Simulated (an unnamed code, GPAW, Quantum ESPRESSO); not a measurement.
# Simulated XPS, UPS and emission spectra of Mg3Sb2, part 6 of 8

Wanted: projected DOS of Mg3Sb2, weighted into photoemission and X-ray emission spectra, at several levels of theory.

unnamed code, Quantum ESPRESSO 7.5 and GPAW 26.7.0; DFT, PBE, plane-wave PAW, default files, scalar-relativistic (the session's first sound run).

So far. Step 6 (The same cell in Quantum ESPRESSO): The run ends at a pressure of 0.87 GPa, with forces up to 0.47 eV/Å.

The database entry behind the starting cell differs from later determinations by our own check (about 0.5 % long), so it need not match the best structure at ambient conditions.

### Step 9. Quantum ESPRESSO: bands

Level of this step: DFT, PBE, plane waves, ultrasoft GBRV pseudopotentials, scalar-relativistic (Quantum ESPRESSO).

The bands are solved at chosen points on the fixed potential.

bands.in reads:

```
&control
  calculation = 'bands'
  prefix = 'pes'
  outdir = './tmp'
  pseudo_dir = './pp'
  verbosity = 'high'
/
&system
  ibrav = 0
  nat = 5
  ntyp = 2
  ecutwfc = 40.0
  ecutrho = 200.0
  occupations = 'smearing'
  nbnd = 44
  smearing = 'fd'
  degauss = 0.00367
/
&electrons
  conv_thr = 3e-08
  mixing_beta = 0.5
  electron_maxstep = 120
  diago_full_acc = .true.
/
ATOMIC_SPECIES
Sb 121.7600 sb_pbe_v1.4.uspp.F.UPF
Mg 24.3050 mg_pbe_v1.4.uspp.F.UPF
CELL_PARAMETERS angstrom
 4.582000000 0.000000000 0.000000000
 -2.291000000 3.968128400 0.000000000
 0.000000000 0.000000000 7.244000000
ATOMIC_POSITIONS crystal
Sb 0.666666667 0.333333333 0.765000000
Sb 0.333333333 0.666666667 0.235000000
Mg 0.000000000 0.000000000 0.000000000
Mg 0.666666667 0.333333333 0.370000000
Mg 0.333333333 0.666666667 0.630000000
K_POINTS crystal
93
 0.00000000 0.00000000 0.00000000 1
 0.05000000 0.00000000 0.00000000 1
 0.10000000 0.00000000 0.00000000 1
 0.15000000 0.00000000 0.00000000 1
 0.20000000 0.00000000 0.00000000 1
 0.25000000 0.00000000 0.00000000 1
 ! [... 85 more points ...]
 0.33333300 0.33333300 0.05000000 1
 0.33333300 0.33333300 0.00000000 1
```

On the command line:

```sh
> OMP_NUM_THREADS=1 mpirun -n 4 pw.x -nk 4 -in bands.in > bands.out
```

The program printed:

```text
[banner, memory and clock lines left out]
Program PWSCF v.7.5 starts

          URL

     Atomic positions and unit cell read from directory:
     ./tmp/pes.save/

     Message from routine setup:
     using ibrav=0 with symmetry is DISCOURAGED, use correct ibrav instead

     G-vector sticks info

     bravais-lattice index     =            0
     lattice parameter (alat)  =       8.6587  a.u.
     unit-cell volume          =     888.8241 (a.u.)^3
     number of atoms/cell      =            5
     number of atomic types    =            2
     number of electrons       =        60.00
     number of Kohn-Sham states=           44
     kinetic-energy cutoff     =      40.0000  Ry
     charge density cutoff     =     200.0000  Ry
     Exchange-correlation=  SLA  PW   PBX  PBC
                           (   1   4   3   4   0   0   0)

     celldm(1)=   8.658725  celldm(2)=   0.000000  celldm(3)=   0.000000
     celldm(4)=   0.000000  celldm(5)=   0.000000  celldm(6)=   0.000000

     crystal axes: (cart. coord. in units of alat)
               a(1) = (   1.000000   0.000000   0.000000 )
               a(2) = (  -0.500000   0.866025   0.000000 )
               a(3) = (   0.000000   0.000000   1.580969 )

     reciprocal axes: (cart. coord. in units 2 pi/alat)
               b(1) = (  1.000000  0.577350 -0.000000 )
               b(2) = (  0.000000  1.154701  0.000000 )
               b(3) = (  0.000000 -0.000000  0.632523 )

     PseudoPot. # 1 for Sb read from file:
     ./pp/sb_pbe_v1.4.uspp.F.UPF
     Pseudo is Ultrasoft + core correction, Zval = 15.0
     Generated by new atomic code, or converted to UPF format
     Using radial grid of  891 points,  6 beta functions with:
                l(1) =   0
                l(2) =   0
                l(3) =   1
                l(4) =   1
                l(5) =   2
                l(6) =   2
     Q(r) pseudized with  8 coefficients,  rinner =    1.350   1.350   1.350
                                                       1.350   1.350

     PseudoPot. # 2 for Mg read from file:
     ./pp/mg_pbe_v1.4.uspp.F.UPF
     Pseudo is Ultrasoft, Zval = 10.0
     Generated by new atomic code, or converted to UPF format
     Using radial grid of  821 points,  7 beta functions with:
                l(1) =   0
                l(2) =   0
                l(3) =   0
                l(4) =   1
                l(5) =   1
                l(6) =   2
                l(7) =   2
     Q(r) pseudized with  8 coefficients,  rinner =    1.200   1.200   1.200
                                                       1.200   1.200

     atomic species   valence    mass     pseudopotential
     Sb               15.00   121.76000     Sb( 1.00)
     Mg               10.00    24.30500     Mg( 1.00)

     12 Sym. Ops., with inversion, found

                                    s                        frac. trans.

      isym =  1     identity

 cryst.   s( 1) = (     1          0          0      )
                  (     0          1          0      )
                  (     0          0          1      )

 cart.    s( 1) = (  1.0000000  0.0000000  0.0000000 )
                  (  0.0000000  1.0000000  0.0000000 )
                  (  0.0000000  0.0000000  1.0000000 )

      isym =  2     180 deg rotation - cart. axis [1,0,0]

 cryst.   s( 2) = (     1          0          0      )
                  (    -1         -1          0      )
                  (     0          0         -1      )

 cart.    s( 2) = (  1.0000000  0.0000000  0.0000000 )
                  (  0.0000000 -1.0000000  0.0000000 )
                  (  0.0000000  0.0000000 -1.0000000 )

      isym =  3     120 deg rotation - cryst. axis [0,0,1]

 cryst.   s( 3) = (     0          1          0      )
                  (    -1         -1          0      )
                  (     0          0          1      )

 cart.    s( 3) = ( -0.5000000 -0.8660254  0.0000000 )
                  (  0.8660254 -0.5000000  0.0000000 )
                  (  0.0000000  0.0000000  1.0000000 )

      isym =  4     120 deg rotation - cryst. axis [0,0,-1]

 cryst.   s( 4) = (    -1         -1          0      )
                  (     1          0          0      )
                  (     0          0          1      )

 cart.    s( 4) = ( -0.5000000  0.8660254  0.0000000 )
                  ( -0.8660254 -0.5000000  0.0000000 )
                  (  0.0000000  0.0000000  1.0000000 )

      isym =  5     180 deg rotation - cryst. axis [0,1,0]

 cryst.   s( 5) = (    -1         -1          0      )
[...]
cart.    s( 5) = ( -0.5000000 -0.8660254  0.0000000 )
[...]
isym =  6     180 deg rotation - cryst. axis [1,1,0]

 cryst.   s( 6) = (     0          1          0      )
[...]
cart.    s( 6) = ( -0.5000000  0.8660254  0.0000000 )
[...]
isym =  7     inversion

 cryst.   s( 7) = (    -1          0          0      )
[...]
cart.    s( 7) = ( -1.0000000  0.0000000  0.0000000 )
[...]
isym =  8     inv. 180 deg rotation - cart. axis [1,0,0]

 cryst.   s( 8) = (    -1          0          0      )
[...]
cart.    s( 8) = ( -1.0000000  0.0000000  0.0000000 )
[...]
isym =  9     inv. 120 deg rotation - cryst. axis [0,0,1]

 cryst.   s( 9) = (     0         -1          0      )
[...]
cart.    s( 9) = (  0.5000000  0.8660254  0.0000000 )
[...]
isym = 10     inv. 120 deg rotation - cryst. axis [0,0,-1]

 cryst.   s(10) = (     1          1          0      )
[...]
cart.    s(10) = (  0.5000000 -0.8660254  0.0000000 )
[...]
isym = 11     inv. 180 deg rotation - cryst. axis [0,1,0]

 cryst.   s(11) = (     1          1          0      )
                  (     0         -1          0      )
                  (     0          0          1      )

 cart.    s(11) = (  0.5000000  0.8660254  0.0000000 )
                  (  0.8660254 -0.5000000  0.0000000 )
                  (  0.0000000  0.0000000  1.0000000 )

      isym = 12     inv. 180 deg rotation - cryst. axis [1,1,0]

 cryst.   s(12) = (     0         -1          0      )
                  (    -1          0          0      )
                  (     0          0          1      )

 cart.    s(12) = (  0.5000000 -0.8660254  0.0000000 )
                  ( -0.8660254 -0.5000000  0.0000000 )
                  (  0.0000000  0.0000000  1.0000000 )

   Cartesian axes

     site n.     atom                  positions (alat units)
         1        Sb     tau(   1) = (   0.5000000   0.2886751   1.2094413  )
[...]
k(   16) = (   0.4166665   0.4330124   0.0000000), wk =   0.0215054
[...]
cryst. coord.
[...]
k(   86) = (   0.3333330   0.3333330   0.3500000), wk =   0.0215054
        k(   87) = (   0.3333330   0.3333330   0.3000000), wk =   0.0215054
        k(   88) = (   0.3333330   0.3333330   0.2500000), wk =   0.0215054
        k(   89) = (   0.3333330   0.3333330   0.2000000), wk =   0.0215054
        k(   90) = (   0.3333330   0.3333330   0.1500000), wk =   0.0215054
        k(   91) = (   0.3333330   0.3333330   0.1000000), wk =   0.0215054
        k(   92) = (   0.3333330   0.3333330   0.0500000), wk =   0.0215054
        k(   93) = (   0.3333330   0.3333330   0.0000000), wk =   0.0215054

     Dense  grid:    42643 G-vectors     FFT dimensions: (  40,  40,  64)

     Smooth grid:    30457 G-vectors     FFT dimensions: (  36,  36,  60)

     The potential is recalculated from file :
     ./tmp/pes.save/charge-density

     Starting wfcs are   33 randomized atomic wfcs +   11 random wfcs

     Band Structure Calculation
     Davidson diagonalization with overlap

     Computing kpt #:     1  of    24 on this pool

     Computing kpt #:     2  of    24 on this pool

     Computing kpt #:     3  of    24 on this pool

     Computing kpt #:     4  of    24 on this pool

     Computing kpt #:     5  of    24 on this pool

     Computing kpt #:     6  of    24 on this pool

     Computing kpt #:     7  of    24 on this pool

     Computing kpt #:     8  of    24 on this pool

     Computing kpt #:     9  of    24 on this pool

     Computing kpt #:    10  of    24 on this pool

     Computing kpt #:    11  of    24 on this pool

     Computing kpt #:    12  of    24 on this pool

     Computing kpt #:    13  of    24 on this pool

     Computing kpt #:    14  of    24 on this pool

     Computing kpt #:    15  of    24 on this pool

     Computing kpt #:    16  of    24 on this pool

     Computing kpt #:    17  of    24 on this pool

     Computing kpt #:    18  of    24 on this pool

     Computing kpt #:    19  of    24 on this pool

     Computing kpt #:    20  of    24 on this pool

     Computing kpt #:    21  of    24 on this pool

     Computing kpt #:    22  of    24 on this pool

     Computing kpt #:    23  of    24 on this pool

     Computing kpt #:    24  of    24 on this pool

     ethr =  5.00E-11,  avg # of iterations = 32.2

     End of band structure calculation

          k = 0.0000 0.0000 0.0000 (  3789 PWs)   bands (ev):

   -69.8412 -69.0404 -69.0393 -36.6039 -36.5993 -36.5993 -35.8148 -35.8148
   -35.8117 -35.8091 -35.8091 -35.8061 -21.0452 -21.0452 -21.0448 -21.0448
   -21.0421 -21.0420 -21.0272 -21.0272 -21.0251 -21.0251  -3.0779  -1.8676
     2.3132   6.1013   6.1013   6.8145   6.8145   7.1289   8.2934   8.4793
    10.2972  10.2972  11.2304  11.3193  11.3193  12.2780  12.3073  12.3073
    12.7064  12.7064  13.0128  13.8883

          k = 0.0500 0.0289 0.0000 (  3789 PWs)   bands (ev):

   -69.8412 -69.0404 -69.0393 -36.6039 -36.5993 -36.5993 -35.8148 -35.8148
   -35.8118 -35.8091 -35.8090 -35.8061 -21.0452 -21.0452 -21.0448 -21.0447
   -21.0420 -21.0420 -21.0272 -21.0272 -21.0251 -21.0251  -3.0608  -1.8574
     2.3348   5.9063   6.0471   6.6041   6.8188   7.1155   8.5137   8.6438
    10.1506  10.3357  11.1883  11.2907  11.3405  12.0137  12.1886  12.4112
    12.7789  12.9436  13.2084  14.0745

          k = 0.1000 0.0577 0.0000 (  3797 PWs)   bands (ev):

   -69.8412 -69.0403 -69.0393 -36.6039 -36.5993 -36.5993 -35.8149 -35.8149
   -35.8120 -35.8090 -35.8088 -35.8061 -21.0453 -21.0452 -21.0448 -21.0446
   -21.0419 -21.0419 -21.0272 -21.0271 -21.0252 -21.0250  -3.0100  -1.8278
     2.3993   5.4563   5.9102   6.1685   6.8133   7.0581   8.9300   8.9755
     9.9201  10.4461  10.9202  11.3376  11.3952  11.6115  12.1819  12.4610
    13.0763  13.3699  13.6851  14.4752

          k = 0.1500 0.0866 0.0000 (  3803 PWs)   bands (ev):

   -69.8412 -69.0403 -69.0393 -36.6039 -36.5994 -36.5993 -35.8149 -35.8149
[...]
13.6430  13.8651  14.2639  14.9553

          k = 0.2000 0.1155 0.0000 (  3821 PWs)   bands (ev):

[...]
14.2811  14.4085  14.7924  15.3566

          k = 0.2500 0.1443 0.0000 (  3801 PWs)   bands (ev):

[...]
14.8172  14.9889  15.0719  15.3836

          k = 0.3000 0.1732 0.0000 (  3795 PWs)   bands (ev):

[...]
14.6660  15.0201  15.5910  15.6513

          k = 0.3500 0.2021 0.0000 (  3795 PWs)   bands (ev):

[...]
14.5831  14.7678  16.1283  16.1787

          k = 0.4000 0.2309 0.0000 (  3781 PWs)   bands (ev):

[...]
15.1609  15.2094  16.4584  16.5258

          k = 0.4500 0.2598 0.0000 (  3795 PWs)   bands (ev):

[...]
15.4415  15.7132  16.4571  16.5466

          k = 0.5000 0.2887 0.0000 (  3812 PWs)   bands (ev):

[...]
15.4677  15.6004  16.4447  16.6505

          k = 0.4833 0.3175 0.0000 (  3798 PWs)   bands (ev):

[...]
15.5087  15.7191  16.2183  16.6878

          k = 0.4667 0.3464 0.0000 (  3814 PWs)   bands (ev):

[...]
15.5162  15.6420  16.1230  16.7147

          k = 0.4500 0.3753 0.0000 (  3812 PWs)   bands (ev):

[...]
15.3316  15.4295  16.1234  16.4882

          k = 0.4333 0.4041 0.0000 (  3810 PWs)   bands (ev):

[...]
15.0037  15.2900  16.0106  16.1653

          k = 0.4167 0.4330 0.0000 (  3794 PWs)   bands (ev):

[...]
14.6969  15.1554  15.8346  15.8352

[...]
16.0057  16.0248  17.0455  18.2438

          k = 0.3500 0.5485 0.3163 (  3778 PWs)   bands (ev):

[...]
16.2104  16.2650  17.0604  18.0798

          k = 0.3333 0.5773 0.3163 (  3744 PWs)   bands (ev):

[...]
16.3076  16.3076  17.1051  18.0499

          k = 0.3000 0.5196 0.3163 (  3778 PWs)   bands (ev):

[...]
16.0792  16.1913  16.8447  17.8816

          k = 0.2667 0.4619 0.3163 (  3796 PWs)   bands (ev):

[...]
15.7393  15.8425  16.4052  17.4514

          k = 0.2333 0.4041 0.3163 (  3788 PWs)   bands (ev):

[...]
15.5893  15.6446  16.3953  16.6760

          k = 0.2000 0.3464 0.3163 (  3786 PWs)   bands (ev):

[...]
10.3918  10.4941  10.7048  11.0950  11.3712  12.1205  14.5825  14.7363
    15.0746  15.2547  16.1252  16.6107

          k = 0.1667 0.2887 0.3163 (  3804 PWs)   bands (ev):

   -69.8412 -69.0402 -69.0394 -36.6039 -36.5994 -36.5994 -35.8153 -35.8151
   -35.8133 -35.8087 -35.8075 -35.8060 -21.0459 -21.0451 -21.0446 -21.0443
   -21.0412 -21.0412 -21.0269 -21.0266 -21.0255 -21.0247  -2.1467  -2.1439
     3.3811   3.5640   5.0949   5.1314   5.6075   5.6888   8.8677   9.8450
    10.2227  10.7117  10.7834  10.8532  11.6329  12.4495  13.6917  13.7515
    14.4349  14.9599  15.5849  16.3019

          k = 0.1333 0.2309 0.3163 (  3790 PWs)   bands (ev):

   -69.8412 -69.0402 -69.0394 -36.6039 -36.5994 -36.5993 -35.8151 -35.8150
   -35.8129 -35.8088 -35.8079 -35.8060 -21.0458 -21.0450 -21.0448 -21.0443
[... further rows ...]
```

This step gave:

```
gap on the path              : 0.2957 eV
least direct gap on the path : 1.165 eV
```

The electronic bands at the labelled points (eV, zero at the valence-band maximum; v1 is the highest filled band, c1 the lowest empty one):

```
    point     v4     v3     v2     v1    c1    c2    c3    c4
        Γ  -1.03  -0.31  -0.31   0.00  1.16  1.35  3.17  3.17
  halfway  -2.39  -1.75  -0.64  -0.52  1.27  2.36  2.85  3.34
        M  -3.13  -2.19  -2.15  -0.82  0.56  2.08  2.15  2.91
  halfway  -3.02  -2.96  -2.11  -1.70  0.80  2.18  3.38  3.93
        K  -3.50  -2.46  -2.46  -2.42  0.30  4.25  4.52  4.52
  halfway  -3.08  -1.87  -1.10  -0.81  1.66  2.76  2.85  3.37
        Γ  -1.03  -0.31  -0.31   0.00  1.16  1.35  3.17  3.17
  halfway  -0.94  -0.94  -0.42  -0.42  1.50  1.97  2.96  2.96
        A  -0.77  -0.77  -0.60  -0.60  1.88  1.96  2.86  2.86
  halfway  -1.94  -1.63  -1.28  -1.22  1.06  2.02  3.43  3.57
        L  -1.67  -1.64  -1.60  -1.46  0.52  1.44  1.86  2.41
  halfway  -2.89  -2.63  -1.13  -1.05  1.34  1.70  2.83  2.92
        H  -3.80  -3.29  -0.94  -0.94  1.96  1.96  2.50  2.67
  halfway  -2.03  -2.00  -1.52  -1.44  1.74  2.72  3.09  3.58
        A  -0.77  -0.77  -0.60  -0.60  1.88  1.96  2.86  2.86
jump to L  -1.67  -1.64  -1.60  -1.46  0.52  1.44  1.86  2.41
  halfway  -2.57  -2.05  -1.48  -1.12  0.45  1.28  2.76  3.52
        M  -3.13  -2.19  -2.15  -0.82  0.56  2.08  2.15  2.91
jump to H  -3.80  -3.29  -0.94  -0.94  1.96  1.96  2.50  2.67
  halfway  -3.94  -2.83  -1.69  -1.69  1.03  3.05  3.05  4.08
        K  -3.50  -2.46  -2.46  -2.42  0.30  4.25  4.52  4.52
```

On this path the gap is indirect, 0.30 eV, with the valence top at Γ and the conduction bottom at K. The least direct gap is 1.16 eV.

(Continued in part 7 of 8.)

[Logs are printed without paths, hosts, clocks, repeated set-up lines and the standing remarks that a program may print on its own settings, such as how far it seeks lower states.]

[Hosts, paths, dates, database ids (printed as entryN), source tags and the programs' standing remarks are cut or masked in the printed files.]

[Maps of the electrostatic potential energy from the unnamed code leave out the sawtooth potential of an applied field or a dipole correction, so their vacuum need not be flat; work functions include it.]

[Peak lists hold at most the 14 tallest peaks of each spectrum; further lines can be left out.]
